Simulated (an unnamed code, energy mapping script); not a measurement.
# EuGe3Ir: energy mapping under PBE+U (6 eV), part 2 of 2

Aim: the exchange couplings of EuGe3Ir from the energies of a few collinear orders, and the ordering temperature that they give.

PBE with U = 6 eV on Eu f, ortho-atomic projectors; plane waves, U on orthogonalised atomic orbitals unless named otherwise, collinear spin, no spin–orbit coupling.

So far. Step 8 (Parallel start in cell D (15 atoms)): The run ends ferromagnetic. For each magnetic atom its energy differs from the parallel run of the first cell by -0.96 meV, an error that one common reference would have brought in. Step 9 (Order 8: uncompensated ++−, cell D of 15 atoms): The run ends ferrimagnetic, 2.18 meV a magnetic atom below the parallel order of its cell (energies taken at zero occupation width, not the printed F).

**10. Order 9: parallel, cell E of 15 atoms**

This run holds the same structure in another cell (a 5.973 → 4.472 Å, b 5.973 → 8.700 Å, c 10.000 → 8.700 Å, α 99.6 → 71.3°, β 99.6 → 75.1°, γ 116.1 → 75.1°).

input.yaml

```yaml
crystal:
  lattice:
    - [0.0, -4.472308, 0.0]
    - [-6.708462, -2.236154, 5.067373]
    - [-6.708462, -2.236154, -5.067373]
  atoms:
    - { symbol: Eu, position: [0.333333333, 0.667017667, 0.666315667], spin: 7.0 }
    - { symbol: Eu, position: [0.666666667, 0.333684333, 0.332982333], spin: 7.0 }
    - { symbol: Eu, position: [0.0, 0.000351, 0.999649], spin: 7.0 }
    - { symbol: Ge, position: [0.5, 0.745076, 0.254924] }
    - { symbol: Ge, position: [0.833333333, 0.411742667, 0.921590667] }
    - { symbol: Ge, position: [0.166666667, 0.078409333, 0.588257333] }
    - { symbol: Ge, position: [0.833333333, 0.911742667, 0.421590667] }
    - { symbol: Ge, position: [0.166666667, 0.578409333, 0.088257333] }
    - { symbol: Ge, position: [0.5, 0.245076, 0.754924] }
    - { symbol: Ge, position: [0.333333333, 0.251047667, 0.082285667] }
    - { symbol: Ge, position: [0.666666667, 0.917714333, 0.748952333] }
    - { symbol: Ge, position: [0.0, 0.584381, 0.415619] }
    - { symbol: Ir, position: [0.333333333, 0.014382667, 0.318950667] }
    - { symbol: Ir, position: [0.666666667, 0.681049333, 0.985617333] }
    - { symbol: Ir, position: [0.0, 0.347716, 0.652284] }
magnetization:
  spin_polarized: true
kpoints:
  mp_grid: { grid: [10, 10, 10] }
hamiltonian:
  xc: pbe
  hubbard:
    sites:
      - { species: Eu, l: f, u_eff: 6.0 }
      - { site: 0, l: f, u_eff: 6.0, starting_ns: [{ spin: up, occupation_matrix: eu1_major }, { spin: down, occupation_matrix: eu1_minor }] }
      - { site: 1, l: f, u_eff: 6.0, starting_ns: [{ spin: up, occupation_matrix: eu1_major }, { spin: down, occupation_matrix: eu1_minor }] }
      - { site: 2, l: f, u_eff: 6.0, starting_ns: [{ spin: up, occupation_matrix: eu1_major }, { spin: down, occupation_matrix: eu1_minor }] }
    projectors: ortho-atomic
    occupation_matrices:
      eu1_major:
        matrix:
          - [0.987, 0.0, 0.0, 0.0, 0.0, 0.0, 0.0]
          - [0.0, 0.992, 0.0, 0.0, 0.0, -0.003, 0.0]
          - [0.0, 0.0, 0.992, 0.0, 0.0, 0.0, 0.003]
          - [0.0, 0.0, 0.0, 0.992, 0.0, 0.0, 0.0]
          - [0.0, 0.0, 0.0, 0.0, 0.986, 0.0, 0.0]
          - [0.0, -0.003, 0.0, 0.0, 0.0, 0.991, 0.0]
          - [0.0, 0.0, 0.003, 0.0, 0.0, 0.0, 0.991]
      eu1_minor:
        matrix:
          - [0.002, 0.0, 0.0, 0.0, 0.0, 0.0, 0.0]
          - [0.0, 0.001, 0.0, 0.0, 0.0, 0.0, 0.0]
          - [0.0, 0.0, 0.001, 0.0, 0.0, 0.0, 0.0]
          - [0.0, 0.0, 0.0, 0.002, 0.0, 0.0, 0.0]
          - [0.0, 0.0, 0.0, 0.0, 0.002, 0.0, 0.0]
          - [0.0, 0.0, 0.0, 0.0, 0.0, 0.001, 0.0]
          - [0.0, 0.0, 0.0, 0.0, 0.0, 0.0, 0.001]
scf:
  occupations: { method: fermi_dirac, width: 0.1 }
output:
  eigenvalues: true
```

Started as:

```console
dft run input.yaml --threads 8 --pin off --max-ram 61440MiB --backend cuda --events-out ev --progress --plain --runs-dir out --max-vram 78GiB
```

Wall time 17 s (1 × NVIDIA GB200 with 8 threads of Arm Neoverse V2, shared host); peak memory 4 GiB; 1.7 min of CPU time.

The run ends ferromagnetic. For each magnetic atom its energy differs from the parallel run of the first cell by -0.36 meV, an error that one common reference would have brought in.

**11. Order 10: uncompensated ++−, cell E of 15 atoms**

This order reverses 1.33 of the 4 neighbours at 4.47 Å, 5.33 of the 8 neighbours at 5.97 Å and 2.67 of the 4 neighbours at 6.33 Å, counted for an average magnetic atom.

Edit input.yaml of step 10 so:

```diff
@@ -8,3 +8,3 @@
     - { symbol: Eu, position: [0.666666667, 0.333684333, 0.332982333], spin: 7.0 }
-    - { symbol: Eu, position: [0.0, 0.000351, 0.999649], spin: 7.0 }
+    - { symbol: Eu, position: [0.0, 0.000351, 0.999649], spin: -7.0 }
     - { symbol: Ge, position: [0.5, 0.745076, 0.254924] }
@@ -32,3 +32,3 @@
       - { site: 1, l: f, u_eff: 6.0, starting_ns: [{ spin: up, occupation_matrix: eu1_major }, { spin: down, occupation_matrix: eu1_minor }] }
-      - { site: 2, l: f, u_eff: 6.0, starting_ns: [{ spin: up, occupation_matrix: eu1_major }, { spin: down, occupation_matrix: eu1_minor }] }
+      - { site: 2, l: f, u_eff: 6.0, starting_ns: [{ spin: up, occupation_matrix: eu1_minor }, { spin: down, occupation_matrix: eu1_major }] }
     projectors: ortho-atomic
```

The job ended after 14 s (1 × NVIDIA GB200 with 8 threads; peak memory 4 GiB; 87 s of CPU time).

The run ends ferrimagnetic, 2.03 meV a magnetic atom below the parallel order of its cell (energies taken at zero occupation width, not the printed F).

**12. Mapping onto a Heisenberg model**

Each energy difference is a sum of couplings weighted by the pairs that the order reverses. A few near shells are fitted to the differences by least squares. Energies are those extrapolated to zero occupation width, not the free energies F.

The orders side by side; each is measured from the parallel order in the same cell and on the same mesh:

```csv
order,atoms,energy (meV a magnetic atom),moments (μB),moments kept as typed,"opposed neighbours at 4.47, 5.97, 6.33 Å"
parallel in cell A,10,0.00,6.91,yes,"0, 0, 0"
compensated +− in cell A,10,-1.75,6.92,yes,"4, 4, 0"
parallel in cell B,10,0.00,6.91,yes,"0, 0, 0"
compensated +− in cell B,10,-2.79,6.91,yes,"0, 8, 0"
parallel in cell C,10,0.00,6.91,yes,"0, 0, 0"
compensated +− in cell C,10,-2.89,6.92,yes,"2, 4, 4"
parallel in cell D,15,0.00,6.91,yes,"0, 0, 0"
uncompensated ++− in cell D,15,-2.18,6.91,yes,"2.67, 2.67, 1.33"
parallel in cell E,15,0.00,6.91,yes,"0, 0, 0"
uncompensated ++− in cell E,15,-2.03,6.91,yes,"1.33, 5.33, 2.67"
```

Fitted to E = −Σ J e·e over ordered pairs of unit vectors (J > 0 favours parallel moments):

```csv
pair,distance (Å),neighbours,J (meV)
Eu–Eu,4.47,4,-0.0405
Eu–Eu,5.97,8,-0.0428
Eu–Eu,6.33,4,-0.159
Eu–Eu,8.70,16,-0.0651
```

Adding the shell at 8.94 Å gives -0.044, -0.035, -0.17, -0.070 and 0.031 meV and a mean-field temperature of 6.37 K, an exact solve that tests nothing.

The script's first fit left out a shell that the energies need; these couplings, and the temperatures drawn from them, were computed anew from the same energies.

In mean field these couplings order at 5.26 K, and give a Curie–Weiss temperature of -16.9 K.

**13. Ordering temperature by Monte Carlo**

Mean field ignores fluctuations and overstates the ordering temperature, so the model is also sampled. The heat capacity peaks where order sets in.

Classical unit spins with these couplings on 10×8×4 copies of a cell that holds the lowest order (640 spins), heat-bath sweeps, cooled from random directions, 300 sweeps to settle and 900 measured at each temperature.

```csv
T (K),order along the lowest pattern,net moment,heat capacity (k_B a spin)
0.63,0.04,0.01,1.17
1.17,0.05,0.01,1.05
1.72,0.06,0.01,1.29
2.26,0.07,0.01,1.44
2.53,0.08,0.01,2.05
2.8,0.10,0.01,1.92
3.34,0.09,0.01,1.06
3.62,0.08,0.01,0.78
4.16,0.07,0.02,0.70
4.7,0.07,0.02,0.47
5.24,0.06,0.02,0.42
5.79,0.06,0.02,0.32
```

The smoothed heat capacity peaks at 2.6 K. The order column follows one pattern alone; equivalent domains or another pattern share the rest.

**14. Beside the first set of runs**

The first set of orders, under PBEsol+U (6 eV), took 2.1 min of wall time summed over its finished orders (seed run apart), these 2.1 min.

```csv
quantity,this set,first set
"J at 4.47 Å, meV",-0.0405,-0.0284
"J at 5.97 Å, meV",-0.0428,-0.0443
"J at 6.33 Å, meV",-0.159,-0.154
"J at 8.70 Å, meV",-0.0651,-0.0633
"ordering temperature, mean field, K",5.26,5.08
"heat-capacity peak, Monte Carlo, K",2.6,2.6
```

The coupling that led in the first set goes from -0.154 to -0.159 meV.

**15. Results**

```yaml
lowest_order_tried: compensated +− in cell C
largest_fitted_value_eu_eu_at_6p33_a: -0.159 meV
ordering_temperature_mean_field: 5.26 K
heat_capacity_peak_monte_carlo: 2.6 K
```

What this shows: Of the orders tried, EuGe3Ir prefers the order “compensated +− in cell C” under PBE+U (6 eV), with 2 of 4 neighbours at 4.47 Å, 4 of 8 neighbours at 5.97 Å and 4 of 4 neighbours at 6.33 Å opposed. The next opposed order lies only 0.10 meV higher, so the two are not resolved. The largest fitted coupling is the Eu–Eu pair at 6.33 Å, antiferromagnetic at -0.16 meV. It also takes up the part of reversed shells that are not fitted, so neither its size nor its rank as a single path is established. The orders also reverse pairs at 8.94 and 10.00 Å, which are not fitted, so the fitted values hold their part too. With 5 differences for 4 couplings the fit misses by 0.074 meV at most, a small part of the spread. In the fitted orders moments change by up to 0.12 % against the parallel run of the same cell, so their size stays put. Every order is gapless on its mesh at this level. In a metal exchange reaches farther, and a short model of fixed moments is less apt. One more shell, at 8.94 Å, moves the mean-field temperature from 5.26 to 6.37 K, so the temperatures, and any agreement with experiment, hang on where the fit is cut. Monte Carlo puts the peak at 0.49 of the mean-field temperature, low enough to point to frustration or weakly coupled layers or chains. In tests on simple cubic and body-centred models such peaks lay 5 to 6 % under the bulk value. On cooling, the order along the one computed pattern stays at or under 0.10: the model settles in an equivalent domain, a degenerate mixture or another order. The Curie–Weiss temperature is 6.5 times the peak temperature in size, a mark of frustration. The parallel order holds 7 μB a magnetic atom, spin 3.5; the common factor (S+1)/S would raise the classical 2.6 K to 3.34 K, a correction that often overshoots. The classical value and the one scaled by (S+1)/S differ by a factor of 1.3, so closeness of either to the measured temperature is partly a matter of convention.

Calculation against experiment:

| quantity | measured | PBE+U (6 eV), Monte Carlo | PBE+U (6 eV), Monte Carlo × (S+1)/S |
| --- | --- | --- | --- |
| ordering temperature (spin model) (K) | 12.4 | 2.6 (-79.0 %) | 3.3 (-73.0 %) |

Measured values from arxiv:1503.00936 (2015).

Verdict: The ordering temperature is off by -79.0 % at PBE+U (6 eV), Monte Carlo: a clear miss. No cell relaxation is part of this session.

[Logs and program files are shortened in this print: banners, set-up blocks, solver, clock and traceback lines can be left out without a mark of their own.]

[Logs are printed without paths, hosts, clocks, repeated set-up lines and the standing remarks that a program may print on its own settings, such as how far it seeks lower states.]

[Hosts, paths, dates, database ids (printed as entryN), source tags and the programs' standing remarks are cut or masked in the printed files.]

[Where a cell is said to come from a database of computed structures, the database is the Materials Project.]
